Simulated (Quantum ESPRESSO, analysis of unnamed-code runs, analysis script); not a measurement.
Computed results, one entry a study.

Al2O3 (R-3c):Al_i (8-fold void), transition levels from a 80-atom cell (Quantum ESPRESSO). The cell holds 81 atoms: 33 Al and 48 O. Its edges and angles: a = 10.292 Å, b = 10.292 Å, c = 10.292 Å, α = 55.4°, β = 55.4°, γ = 55.4°. It derives from Al2O3 (space group R-3c). Nearest the centre at fractional (0.495, 0.496, 0.009): Al81 at 0.07 Å, O10 at 1.84 Å, O47 at 1.84 Å, O28 at 1.89 Å, O59 at 1.89 Å, O36 at 1.94 Å, O75 at 1.95 Å, Al12 at 2.33 Å. The calculation used Quantum ESPRESSO plane-wave DFT, PBEsol, GBRV 1.5 PBEsol potentials; relaxation of all atoms of a defect supercell (and 2 further levels or steps) in Quantum ESPRESSO 7.5 and analysis script, with k points one point (1/4, 1/4, 1/4), cutoff 544.228 eV, 198 bands, potential files Al: al_pbesol_v1.uspp.F.UPF, O: o_pbesol_v1.2.uspp.F.UPF, valence Al: 3.0, O: 6.0 e, potential kinds Al: us, O: us, pp set GBRV 1.5 PBEsol, ecut scale 0.9, twin task dl-2618a19cbda0d810, cell from relaxed with Quantum ESPRESSO at this level in an earlier run in one of its runs. The gap of the host is 5.99 eV. The formation energy at charge plus 3, Fermi level at the valence top, the exchanged atoms from their elements is -6.05 eV. It took 4 runs, 17 min in all on 4 MPI ranks of Arm Neoverse V2, shared host (the runs of this entry). With Quantum ESPRESSO, Al_i (8-fold void) has (+3/+2) at 5.29 and (+2/+1) at 5.61 eV from the valence top, in doubt (see the remarks), in a gap of 5.99 eV (charges 0 to +3 were run). The largest correction, 2.179 eV at charge +3, is 2.044 eV from the point charge and 0.135 eV from the shift. The program's warnings: the system is metallic, specify occupations. Of the steps between neighbouring charges, (+1/0) (7.33 eV) lies outside the gap. Where such a step puts a carrier into a host band, it costs more at these k-points than at the band edge (no band-filling term is applied), and its value means little; where the carrier stays bound, the too small gap or a large relaxation puts the step outside. Keep in mind: one k-point off the zone centre stands for the whole zone; PBEsol makes the gap too small and tends to spread out bound carriers.

[Hosts, paths, dates, database ids (printed as entryN), source tags and the programs' standing remarks are cut or masked in the printed files.]
